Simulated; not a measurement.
**Charge state 0 of H_i (8-fold void) in SiO2 (P3_121)**

Wanted: the geometry of H_i (8-fold void) at charge 0 in SiO2 (P3_121), and the states that it brings. We take a cell of 72 host atoms with 1 H put in.

Calculated with an electronic-structure code; plane-wave PAW DFT, r2SCAN; relaxation and single points of a defect supercell.

## 1. The starting structure

The cell holds 73 atoms: 24 Si, 48 O and 1 H. Its edges and angles: a = 9.842 Å, b = 9.842 Å, c = 10.833 Å, α = 90.0°, β = 90.0°, γ = 120.0°. It derives from SiO2 (space group P3_121). Nearest the centre at fractional (1.000, 0.173, 0.083): H73 at 0.00 Å, O54 at 2.26 Å, O6 at 2.26 Å, O59 at 2.27 Å, O7 at 2.27 Å, O13 at 2.39 Å, O44 at 2.39 Å, Si1 at 2.47 Å.

Known beforehand: the electronic dielectric constant, (2.49, 2.49, 2.52), and the static one, (4.62, 4.62, 4.85), from a response run on this crystal (DFPT, PBEsol) at that run's own cell.

The cell's shortest repeat is 9.8 Å.

The total moment is held at 1 μB.

## 2. Relaxation, r2SCAN

Each atom starts 0.05 Å or so off its site in a random direction: a symmetric start keeps its symmetry, and would miss off-centre moves and Jahn–Teller distortions. Forces are taken at one point at (¼, ¼, ¼). The electron count is odd, so at least one spin is unpaired; this run locks the moment at 1 μB.

q0_M1.relax/input.yaml reads:

```yaml
crystal:
  lattice:
    - [9.84193665, 0.0, 0.0]
    - [-4.92096833, 8.52336716, 0.0]
    - [0.0, 0.0, 10.83277953]
  atoms:
    - { symbol: Si, position: [0.26550371, 0.26550371, 0.0] }
    - { symbol: Si, position: [0.0, 0.23449629, 0.33333333] }
    - { symbol: Si, position: [0.23449629, 0.0, 0.16666667] }
    - { symbol: O, position: [0.13450311, 0.20661616, 0.39230571] }
    - { symbol: O, position: [0.29338384, 0.42788695, 0.05897237] }
    - { symbol: O, position: [0.07211305, 0.36549689, 0.22563904] }
    - { symbol: O, position: [0.20661616, 0.13450311, 0.10769429] }
    - { symbol: O, position: [0.36549689, 0.07211305, 0.27436096] }
    - { symbol: O, position: [0.42788695, 0.29338384, 0.44102763] }
    - { symbol: Si, position: [0.26550371, 0.26550371, 0.5] }
    - { symbol: Si, position: [0.0, 0.23449629, 0.83333333] }
    - { symbol: Si, position: [0.23449629, 0.0, 0.66666667] }
    - { symbol: O, position: [0.13450311, 0.20661616, 0.89230571] }
    - { symbol: O, position: [0.29338384, 0.42788695, 0.55897237] }
    - { symbol: O, position: [0.07211305, 0.36549689, 0.72563904] }
    - { symbol: O, position: [0.20661616, 0.13450311, 0.60769429] }
    - { symbol: O, position: [0.36549689, 0.07211305, 0.77436096] }
    - { symbol: O, position: [0.42788695, 0.29338384, 0.94102763] }
    - { symbol: Si, position: [0.26550371, 0.76550371, 0.0] }
    - { symbol: Si, position: [0.0, 0.73449629, 0.33333333] }
    - { symbol: Si, position: [0.23449629, 0.5, 0.16666667] }
    - { symbol: O, position: [0.13450311, 0.70661616, 0.39230571] }
    - { symbol: O, position: [0.29338384, 0.92788695, 0.05897237] }
    - { symbol: O, position: [0.07211305, 0.86549689, 0.22563904] }
    - { symbol: O, position: [0.20661616, 0.63450311, 0.10769429] }
    - { symbol: O, position: [0.36549689, 0.57211305, 0.27436096] }
    - { symbol: O, position: [0.42788695, 0.79338384, 0.44102763] }
    - { symbol: Si, position: [0.26550371, 0.76550371, 0.5] }
    - { symbol: Si, position: [0.0, 0.73449629, 0.83333333] }
    - { symbol: Si, position: [0.23449629, 0.5, 0.66666667] }
    - { symbol: O, position: [0.13450311, 0.70661616, 0.89230571] }
    - { symbol: O, position: [0.29338384, 0.92788695, 0.55897237] }
    - { symbol: O, position: [0.07211305, 0.86549689, 0.72563904] }
    - { symbol: O, position: [0.20661616, 0.63450311, 0.60769429] }
    - { symbol: O, position: [0.36549689, 0.57211305, 0.77436096] }
    - { symbol: O, position: [0.42788695, 0.79338384, 0.94102763] }
    - { symbol: Si, position: [0.76550371, 0.26550371, 0.0] }
    - { symbol: Si, position: [0.5, 0.23449629, 0.33333333] }
    - { symbol: Si, position: [0.73449629, 0.0, 0.16666667] }
    - { symbol: O, position: [0.63450311, 0.20661616, 0.39230571] }
    - { symbol: O, position: [0.79338384, 0.42788695, 0.05897237] }
    - { symbol: O, position: [0.57211305, 0.36549689, 0.22563904] }
    - { symbol: O, position: [0.70661616, 0.13450311, 0.10769429] }
    - { symbol: O, position: [0.86549689, 0.07211305, 0.27436096] }
    - { symbol: O, position: [0.92788695, 0.29338384, 0.44102763] }
    - { symbol: Si, position: [0.76550371, 0.26550371, 0.5] }
    - { symbol: Si, position: [0.5, 0.23449629, 0.83333333] }
    - { symbol: Si, position: [0.73449629, 0.0, 0.66666667] }
    - { symbol: O, position: [0.63450311, 0.20661616, 0.89230571] }
    - { symbol: O, position: [0.79338384, 0.42788695, 0.55897237] }
    - { symbol: O, position: [0.57211305, 0.36549689, 0.72563904] }
    - { symbol: O, position: [0.70661616, 0.13450311, 0.60769429] }
    - { symbol: O, position: [0.86549689, 0.07211305, 0.77436096] }
    - { symbol: O, position: [0.92788695, 0.29338384, 0.94102763] }
    - { symbol: Si, position: [0.76550371, 0.76550371, 0.0] }
    - { symbol: Si, position: [0.5, 0.73449629, 0.33333333] }
    - { symbol: Si, position: [0.73449629, 0.5, 0.16666667] }
    - { symbol: O, position: [0.63450311, 0.70661616, 0.39230571] }
    - { symbol: O, position: [0.79338384, 0.92788695, 0.05897237] }
    - { symbol: O, position: [0.57211305, 0.86549689, 0.22563904] }
    - { symbol: O, position: [0.70661616, 0.63450311, 0.10769429] }
    - { symbol: O, position: [0.86549689, 0.57211305, 0.27436096] }
    - { symbol: O, position: [0.92788695, 0.79338384, 0.44102763] }
    - { symbol: Si, position: [0.76550371, 0.76550371, 0.5] }
    - { symbol: Si, position: [0.5, 0.73449629, 0.83333333] }
    - { symbol: Si, position: [0.73449629, 0.5, 0.66666667] }
    - { symbol: O, position: [0.63450311, 0.70661616, 0.89230571] }
    - { symbol: O, position: [0.79338384, 0.92788695, 0.55897237] }
    - { symbol: O, position: [0.57211305, 0.86549689, 0.72563904] }
    - { symbol: O, position: [0.70661616, 0.63450311, 0.60769429] }
    - { symbol: O, position: [0.86549689, 0.57211305, 0.77436096] }
    - { symbol: O, position: [0.92788695, 0.79338384, 0.94102763] }
    - { symbol: H, position: [1.0, 0.173454, 0.083333] }
  host:
    repeats: [2, 2, 2]
    atoms:
      - { symbol: Si, position: [0.53100741, 0.53100741, 0.0] }
      - { symbol: Si, position: [0.0, 0.46899259, 0.66666667] }
      # ... 7 more atoms of the perfect host
basis:
  ecutwfc: 500
  xc_grid: 2
hamiltonian:
  xc: r2scan
kpoints:
  mp_grid: { grid: [1, 1, 1], shift: [0.25, 0.25, 0.25] }
magnetization:
  spin_polarized: true
  initial_magnetization: 1
  spin_locking: { lock_magnetization: hard }
scf:
  occupations: { method: fixed }
  max_iter: 80
output:
  forces: true
  charged_corrections:
    epsilon: [2.49, 2.49, 2.52]
    static_epsilon: [4.62, 4.62, 4.85]
    defect_position: [1.0, 0.173454, 0.083333]
relax:
  f_tol: 0.02
  max_steps: 80
  random_displacement: { amplitude: 0.05, seed: 4832 }
checkpoint:
  write: "../q0_M1.relax.run"
  compress: false
  write_wavefunctions: true
  write_every: 100000
```

Launch:

```
$ dft run input.yaml --threads 4 --pin off --max-ram 7536MiB --backend cpu --events-out ev --progress --plain --runs-dir out
```

Numbers of over 12 decimals in the logs are rounded to 6 here.

Log:

```text
[... repeated set-up lines and file paths are left out, and long positions are rounded to six places ...]
Warning: This run holds its total moment fixed (magnetization.spin_locking.lock_magnetization: hard) and mixes its density by anderson or broyden (scf.mixing.algorithm, typed or taken by auto). [...]
Engine: dft, aarch64-unknown-linux-gnu
Pseudopotentials: kind: paw
Pseudopotential: Si, paw, valence charge 4, recommended cutoff 500 eV (meta_gga), Si.paw
Pseudopotential: O, paw, valence charge 6, recommended cutoff 500 eV (meta_gga), O.paw
Pseudopotential: H, paw, valence charge 1, recommended cutoff 500 eV (meta_gga), H.paw
Functional definition: r2SCAN
  parameter k0 = 0.174
  parameter k1 = 0.065
  parameter a1 = 4.9479
  exchange = r2scan_x(k0 = k0, k1 = k1, a1 = a1)
  correlation = r2scan_c
Crystal: 73 atoms, lattice volume = 908.723 Å³
Basis set: ecut = 500 eV, 23025 PW (Γ), exchange–correlation on 144×144×160 points (8 copies of the dense FFT grid, shifted against one another)
Bands: 266, of which v1, the nominal top of the filled ones, is band 193 counted from 1 (192 counted from 0)
Symmetry: 1 space group operations
k-points: 1
Non-local potential: Si, projectors of the file, l = 0: 2, l = 1: 2, l = 2: 2
Non-local potential: O, projectors of the file, l = 0: 2, l = 1: 2, l = 2: 1
Non-local potential: H, projectors of the file, l = 0: 2, l = 1: 1
PAW form: soft (Blöchl's): semilocal exchange-correlation on the pseudo side does not see the compensation charge
PAW frozen core: Si, regenerated for the run's functional (the file was generated under x = pbe(κ = 0.804, μ = 0.219515), c = pbe(β = 0.066725))
PAW frozen core: O, regenerated for the run's functional (the file was generated under x = pbe(κ = 0.804, μ = 0.219515), c = pbe(β = 0.066725))
PAW one-centre angular grid: Si, 302 points (default); XC on 160 Gauss nodes
PAW one-centre angular grid: O, 302 points (default); XC on 160 Gauss nodes
PAW one-centre angular grid: H, 302 points (default); XC on 160 Gauss nodes
Starting moments: Σ|m| = 1 μB on 73 of 73 sites
Initial wavefunctions: pseudopotential atomic-orbital guess
Functional: x = r2scan, c = r2scan; τ floored in thin density (d = 2e-4 eV/Å³)
SCF iter   1: F=—  HF=-42762.011574 eV  |F-HF|=—  |Δ(HF+E_count)|=         —  Δρ=6.56e-2 (↑6.48e-2 ↓6.56e-2)  dr2=1.41e2  dr2_τ=4.76e0  dr2_m=4.32e-1  M=1.000 μB ∫|m|=1.049 μB  β_m=1.20  ethr=3.10e-3  ⟨swp⟩=4.0  Hψ=1852  notcnv=0  defer=138
preconditioner: auto → Resta (q_TF=auto, 2.364 Å⁻¹)  ε∞=2.9  [insulator: Δε(μ)=4.045 eV  Ē_g=15.256 eV  n_scr=212 (ndim 8)  ℏωp=20.9 eV  f_vac=0.004  ε∞_Penn≈2.9]
spin=Collinear: Resta preconditioning applied to the charge; magnetization (m = ρ↑ − ρ↓) channel mixes plain (no charge-response kernel on spin).
SCF iter   2: F=—  HF=-42733.895630 eV  |F-HF|=—  |Δ(HF+E_count)|=    2.81e1  Δρ=3.27e-2 (↑3.25e-2 ↓3.27e-2)  dr2=3.63e1  dr2_τ=4.94e-1  dr2_m=2.90e-3  M=1.000 μB ∫|m|=1.108 μB  β_m=1.20  ethr=3.10e-3  ⟨swp⟩=3.5  Hψ=951  notcnv=0  defer=142  κ⁻¹=1.0e0(r=1)
SCF iter   3: F=—  HF=-42730.946566 eV  |F-HF|=—  |Δ(HF+E_count)|=    2.95e0  Δρ=1.68e-2 (↑1.66e-2 ↓1.68e-2)  dr2=4.97e0  dr2_τ=1.17e-1  dr2_m=3.09e-3  M=1.000 μB ∫|m|=1.096 μB  β_m=1.20  ethr=3.10e-3  ⟨swp⟩=3.0  Hψ=917  notcnv=0  defer=142  κ⁻¹=5.8e-2(r=2)
SCF iter   4: F=—  HF=-42731.653013 eV  |F-HF|=—  |Δ(HF+E_count)|=   7.06e-1  Δρ=1.06e-2 (↑1.06e-2 ↓1.06e-2)  dr2=1.73e0  dr2_τ=5.75e-2  dr2_m=7.60e-4  M=1.000 μB ∫|m|=1.078 μB  β_m=1.20  ethr=1.29e-3  ⟨swp⟩=2.0  Hψ=475  notcnv=0  defer=142  κ⁻¹=7.3e-3(r=3)
SCF iter   5: F=—  HF=-42732.085154 eV  |F-HF|=—  |Δ(HF+E_count)|=   4.32e-1  Δρ=1.29e-3 (↑1.29e-3 ↓1.29e-3)  dr2=4.24e-2  dr2_τ=1.08e-3  dr2_m=1.12e-3  M=1.000 μB ∫|m|=1.074 μB  β_m=1.20  ethr=4.49e-4  ⟨swp⟩=3.5  Hψ=693  notcnv=0  defer=142  κ⁻¹=5.0e-4(r=4)
SCF iter   6: F=—  HF=-42732.111011 eV  |F-HF|=—  |Δ(HF+E_count)|=   2.59e-2  Δρ=9.52e-4 (↑9.52e-4 ↓9.50e-4)  dr2=2.08e-2  dr2_τ=5.44e-4  dr2_m=3.49e-5  M=1.000 μB ∫|m|=1.067 μB  β_m=1.20  ethr=1.10e-5  ⟨swp⟩=4.0  Hψ=680  notcnv=0  defer=143  κ⁻¹=6.2e-5(r=5)
SCF iter   7: F=—  HF=-42732.121342 eV  |F-HF|=—  |Δ(HF+E_count)|=   1.03e-2  Δρ=3.25e-4 (↑3.13e-4 ↓3.25e-4)  dr2=2.13e-3  dr2_τ=5.39e-5  dr2_m=6.78e-5  M=1.000 μB ∫|m|=1.068 μB  β_m=1.20  ethr=5.41e-6  ⟨swp⟩=2.5  Hψ=641  notcnv=0  defer=143  κ⁻¹=2.2e-5(r=6)
SCF iter   8: F=—  HF=-42732.124574 eV  |F-HF|=—  |Δ(HF+E_count)|=   3.23e-3  Δρ=1.47e-4 (↑1.42e-4 ↓1.47e-4)  dr2=4.74e-4  dr2_τ=8.73e-6  dr2_m=2.05e-6  M=1.000 μB ∫|m|=1.065 μB  β_m=1.20  ethr=5.54e-7  ⟨swp⟩=2.5  Hψ=689  notcnv=0  defer=143  κ⁻¹=3.0e-6(r=7)
SCF iter   9: F=—  HF=-42732.124830 eV  |F-HF|=—  |Δ(HF+E_count)|=   2.57e-4  Δρ=6.86e-5 (↑6.86e-5 ↓6.67e-5)  dr2=1.08e-4  dr2_τ=2.13e-6  dr2_m=1.31e-6  M=1.000 μB ∫|m|=1.065 μB  β_m=1.20  ethr=1.23e-7  ⟨swp⟩=2.5  Hψ=685  notcnv=0  defer=143  κ⁻¹=8.9e-7(r=8)
SCF iter  10: F=—  HF=-42732.124919 eV  |F-HF|=—  |Δ(HF+E_count)|=   8.90e-5  Δρ=2.40e-5 (↑2.39e-5 ↓2.40e-5)  dr2=1.23e-5  dr2_τ=3.76e-7  dr2_m=8.41e-8  M=1.000 μB ∫|m|=1.065 μB  β_m=1.20  ethr=2.82e-8  ⟨swp⟩=2.0  Hψ=682  notcnv=0  defer=143  κ⁻¹=4.4e-7(r=8)
SCF iter  11: F=-42732.124937 eV  HF=-42732.124932 eV  |F-HF|=4.49e-6  |Δ(HF+E_count)|=   1.27e-5  Δρ=1.24e-5 (↑1.22e-5 ↓1.24e-5)  dr2=3.14e-6  dr2_τ=9.71e-8  dr2_m=1.38e-8  M=1.000 μB ∫|m|=1.065 μB  ethr=2.60e-9  ⟨swp⟩=3.0  Hψ=1310  notcnv=0
SCF 1 converged in 11 iterations: F = -42732.124937 eV  dr2 = 3.14e-6
  greatest PAW one-centre occupation: 0.876 electrons in one spin orbital (limit 2), on the O atom at site 6 (counted from 0), in its partial waves of l = 0
relax step   1: F+E_penalty+E_count = -42732.12493665 eV  Δ(F+E_penalty+E_count) = +0.000e0 eV  max|allowed force component| = 4.712e0 eV/Å  Δτ_max = 0.0000 Å  (11 SCF iters, dr2 threshold 1.00e-5 eV, accepted)
[... the SCF cycles and remarks between the steps are left out from here to the last step ...]
relax step   2: F+E_penalty+E_count = -42734.24251973 eV  Δ(F+E_penalty+E_count) = -2.118e0 eV  max|allowed force component| = 2.882e0 eV/Å  Δτ_max = 0.1318 Å  (8 SCF iters, dr2 threshold 1.00e-4 eV, accepted)
relax step   3: F+E_penalty+E_count = -42735.46106063 eV  Δ(F+E_penalty+E_count) = -1.219e0 eV  max|allowed force component| = 6.846e-1 eV/Å  Δτ_max = 0.1469 Å  (8 SCF iters, dr2 threshold 1.00e-4 eV, accepted)
relax step   4: F+E_penalty+E_count = -42735.63078353 eV  Δ(F+E_penalty+E_count) = -1.697e-1 eV  max|allowed force component| = 1.400e-1 eV/Å  Δτ_max = 0.0762 Å  (7 SCF iters, dr2 threshold 2.93e-5 eV, accepted)
relax step   5: F+E_penalty+E_count = -42735.63651064 eV  Δ(F+E_penalty+E_count) = -5.727e-3 eV  max|allowed force component| = 3.754e-2 eV/Å  Δτ_max = 0.0296 Å  (8 SCF iters, dr2 threshold 1.22e-6 eV, accepted)
SCF iter   1: F=—  HF=-42735.626718 eV  |F-HF|=—  |Δ(HF+E_count)|=         —  Δρ=5.83e-4 (↑5.83e-4 ↓4.42e-4)  dr2=7.54e-4  dr2_τ=1.86e-3  dr2_m=1.93e-3  M=1.000 μB ∫|m|=1.063 μB  β_m=1.20  ethr=7.11e-6  ⟨swp⟩=6.0  Hψ=1118  notcnv=0  defer=143
SCF iter   2: F=—  HF=-42735.634215 eV  |F-HF|=—  |Δ(HF+E_count)|=   7.50e-3  Δρ=1.71e-4 (↑1.48e-4 ↓1.71e-4)  dr2=5.38e-4  dr2_τ=7.00e-6  dr2_m=1.03e-5  M=1.000 μB ∫|m|=1.063 μB  β_m=1.20  ethr=1.96e-7  ⟨swp⟩=3.5  Hψ=1113  notcnv=0  defer=143  κ⁻¹=1.0e0(r=1)
SCF iter   3: F=—  HF=-42735.635663 eV  |F-HF|=—  |Δ(HF+E_count)|=   1.45e-3  Δρ=1.16e-4 (↑1.16e-4 ↓1.16e-4)  dr2=2.95e-4  dr2_τ=3.32e-6  dr2_m=4.15e-7  M=1.000 μB ∫|m|=1.063 μB  β_m=1.20  ethr=1.40e-7  ⟨swp⟩=2.5  Hψ=526  notcnv=0  defer=138  κ⁻¹=1.3e-2(r=2)
SCF iter   4: F=—  HF=-42735.636141 eV  |F-HF|=—  |Δ(HF+E_count)|=   4.78e-4  Δρ=3.38e-5 (↑3.32e-5 ↓3.38e-5)  dr2=2.08e-5  dr2_τ=3.76e-7  dr2_m=1.19e-6  M=1.000 μB ∫|m|=1.063 μB  β_m=1.20  ethr=7.65e-8  ⟨swp⟩=2.5  Hψ=641  notcnv=0  defer=138  κ⁻¹=3.6e-3(r=3)
SCF iter   5: F=—  HF=-42735.637034 eV  |F-HF|=—  |Δ(HF+E_count)|=   8.94e-4  Δρ=1.53e-5 (↑1.44e-5 ↓1.53e-5)  dr2=4.90e-6  dr2_τ=6.33e-8  dr2_m=2.66e-8  M=1.000 μB ∫|m|=1.063 μB  β_m=1.20  ethr=5.40e-9  ⟨swp⟩=2.0  Hψ=756  notcnv=0  defer=137  κ⁻¹=6.5e-4(r=4)
SCF iter   6: F=—  HF=-42735.637039 eV  |F-HF|=—  |Δ(HF+E_count)|=   4.60e-6  Δρ=6.84e-6 (↑6.84e-6 ↓6.66e-6)  dr2=1.08e-6  dr2_τ=1.54e-8  dr2_m=1.61e-8  M=1.000 μB ∫|m|=1.063 μB  β_m=1.20  ethr=1.27e-9  ⟨swp⟩=2.0  Hψ=641  notcnv=0  defer=137  κ⁻¹=1.5e-4(r=5)
SCF iter   7: F=—  HF=-42735.637039 eV  |F-HF|=—  |Δ(HF+E_count)|=   2.39e-7  Δρ=2.47e-6 (↑2.47e-6 ↓2.29e-6)  dr2=1.31e-7  dr2_τ=3.08e-9  dr2_m=2.53e-9  M=1.000 μB ∫|m|=1.063 μB  β_m=1.20  ethr=2.80e-10  ⟨swp⟩=2.0  Hψ=619  notcnv=0  defer=137  κ⁻¹=3.4e-5(r=6)
SCF iter   8: F=-42735.637040 eV  HF=-42735.637040 eV  |F-HF|=6.91e-8  |Δ(HF+E_count)|=   3.16e-7  Δρ=1.34e-6 (↑1.31e-6 ↓1.34e-6)  dr2=3.48e-8  dr2_τ=7.39e-10  dr2_m=1.62e-10  M=1.000 μB ∫|m|=1.063 μB  ethr=2.60e-11  ⟨swp⟩=4.0  Hψ=1218  notcnv=0
SCF 6 converged in 8 iterations: F = -42735.637040 eV  dr2 = 3.48e-8
relax step   6: F+E_penalty+E_count = -42735.63703972 eV  Δ(F+E_penalty+E_count) = -5.291e-4 eV  max|allowed force component| = 1.526e-2 eV/Å  Δτ_max = 0.0313 Å  (8 SCF iters, accepted)
NSCF: frozen V_eff on 1 k-points
the band table was solved once a step of the walk had ended and its energy, with any forces and stress, was formed, with the checks that follow a solve (2794 applications of the Hamiltonian). They found nothing against the state; [...]
iter 1 solved again at ethr=9.04e-12 eV; its pass at ethr=3.10e-3 eV (dr2=3.48e-8 eV) is discarded
SCF iter   1: F=—  HF=-42735.637040 eV  |F-HF|=—  |Δ(HF+E_count)|=         —  Δρ=1.34e-6 (↑1.31e-6 ↓1.34e-6)  dr2=3.48e-8  dr2_τ=7.39e-10  dr2_m=1.62e-10  M=1.000 μB ∫|m|=1.063 μB  β_m=1.20  ethr=9.04e-12  ⟨swp⟩=1.0  Hψ=1476  notcnv=0
SCF iter   2: F=-42735.637040 eV  HF=-42735.637040 eV  |F-HF|=4.57e-8  |Δ(HF+E_count)|=   2.82e-8  Δρ=9.74e-7 (↑9.74e-7 ↓9.65e-7)  dr2=2.02e-8  dr2_τ=3.81e-10  dr2_m=6.43e-12  M=1.000 μB ∫|m|=1.063 μB  ethr=9.04e-12  ⟨swp⟩=3.0  Hψ=927  notcnv=0
SCF 7 converged in 2 iterations: F = -42735.637040 eV  dr2 = 2.02e-8
NSCF: frozen V_eff on 1 k-points
the band table was solved once a step of the walk had ended and its energy, with any forces and stress, was formed, with the checks that follow a solve (1786 applications of the Hamiltonian). They found nothing against the state; [...]
SCF converged after 2 iterations
Stability not checked: this state was not tested for a lower state beside it, because the mixer in use, unlike msr1, does not test its closes by its own steps (another_mixer; see scf.mixing.algorithm and scf.lower_state_search)
Magnetization: 1.0000 μB (193.0000 up, 192.0000 down)
Absolute magnetization: 1.0632 μB (∫|ρ↑−ρ↓|, with the PAW one-centre terms)
Spin contamination: 0.0020 ħ² per cell (⟨S²⟩ above its minimum at these occupations)
Per-site moments (μB) at R_I (Å): [(-0.000706376, 0.664672), (-0.0001783, 0.665357), (0.000495742, 0.663607), [... 70 left out ...]
Free energy (F): -42735.637040 eV
Harris-Foulkes:  -42735.637040 eV  (|F-HF|=4.57e-8)
Internal energy: -42735.637040 eV  (E = F + TS)
E sigma→0 (E₀):  -42735.637040 eV
Fermi energy:    3.521415 (↑ 3.521415, ↓ 2.020919) eV
--- Per-component energies (eV) ---
  E_band       = -1925.649448
  E_kinetic    = 9738.240365
  E_local      = -23592.048665  (includes V_loc(G=0)·N_el)
  E_nonlocal   = 2833.016504
  E_hartree    = 8487.410735
  E_xc         = -4812.834632
  E_vxc        = -6370.378631  (∫ρ·V_xc dr)
  E_paw        = -20205.236914  (= ΣΔE_a)
  E_vpaw       = -1908.934149  (= ΣTr[D̂ρ^β])
  E_aug_tail   = 0.050703  (compensation charges beyond the density's cutoff)
  E_vtau       = 399.582748  (kinetic-family band-sum trace: ∫τ·v_τ [+ j·A + Jᵃ·Aᵃ] dr)
  E_ewald      = -15180.867580
  E_core_change = -3.367556  (= ΣΔE_core)
  E_smearing   = -0.000000  (= −TS)
  E_closure    = -0.000000  (closes the sum)
  Σ components = -42735.637040   (vs F -42735.637040, Δ=0.00e0)
--- Forces (eV/Å), atoms counted from 1 ---
  atom   1  Si    -0.00507885    -0.00256278     0.00048324
  atom   2  Si    -0.00066433     0.00418279    -0.01047307
  [... 2 atoms left out ...]
  atom   5  O      0.00261611    -0.00025120     0.00278728
  atom   6  O      0.00271651    -0.00066515     0.00033282
  atom   7  O      0.00887494     0.00586008    -0.00500470
  [... 5 atoms left out ...]
  atom  13  O      0.00525800     0.00062409    -0.00397872
  [... 25 atoms left out ...]
  atom  39  Si     0.00585465     0.00940454    -0.00298593
  [... 4 atoms left out ...]
  atom  44  O     -0.00739189    -0.00820781     0.00090245
  [... 9 atoms left out ...]
  atom  54  O      0.00118951    -0.00136328    -0.00214406
  [... 4 atoms left out ...]
  atom  59  O     -0.01139997    -0.00386965     0.00710453
  [... 13 atoms left out ...]
  atom  73  H     -0.00267417     0.00350676    -0.00028799
  max |Σ_I F_I| component: 3.23e-3 eV/Å
--- Band table (eV) ---
  k-point 0 ↑: bands = ["-18.1470", "-17.9923", "-17.9857", "-17.9375", [... 258 left out ...] "15.0549", "15.0895", "15.1170", "15.1701"]
  k-point 0 ↓: bands = ["-18.1417", "-17.9850", "-17.9828", "-17.9316", [... 258 left out ...] "15.0851", "15.1208", "15.1372", "15.1816"]
--- Relaxed structure (6 steps of the walk, 6 accepted, 0 SCFs on fresh bases) ---
  F+E_penalty+E_count = -42735.63703972 eV   max|allowed force component| = 1.526e-2 eV/Å
  atoms:
    - { symbol: Si, position: [0.267527, 0.268247, -0.000608] }
    - { symbol: Si, position: [-0.001306, 0.234022, 0.335170] }
    [... 2 atoms left out ...]
    - { symbol: O, position: [0.291518, 0.427330, 0.061930] }
    - { symbol: O, position: [0.071522, 0.370231, 0.231340] }
    - { symbol: O, position: [0.215748, 0.135831, 0.105330] }
    [... 5 atoms left out ...]
    - { symbol: O, position: [0.137900, 0.210656, 0.890070] }
    [... 25 atoms left out ...]
    - { symbol: Si, position: [0.732486, 0.000576, 0.166366] }
    [... 4 atoms left out ...]
    - { symbol: O, position: [0.861893, 0.072678, 0.275836] }
    [... 9 atoms left out ...]
    - { symbol: O, position: [0.928230, 0.298621, 0.934311] }
    [... 4 atoms left out ...]
    - { symbol: O, position: [0.784658, 0.920249, 0.060474] }
    [... 13 atoms left out ...]
    - { symbol: H, position: [1.000094, 0.167805, 0.082943] }
```

The job ended after 3.6 min (4 threads of Arm Neoverse V2, shared host; peak memory 3.6 GiB; 14 min of CPU time).

(Part 1 of 2 ends here.)

[Logs are printed without paths, hosts, clocks, repeated set-up lines and the standing remarks that a program may print on its own settings, such as how far it seeks lower states.]

[Hosts, paths, dates, database ids (printed as entryN), source tags and the programs' standing remarks are cut or masked in the printed files.]

[A defect's name tells the site on which it was built; relaxed atoms can leave that site.]

[For some hosts the program warned that the k-mesh of the response run may be too coarse for force constants and the static dielectric constant; such warnings are not shown here.]
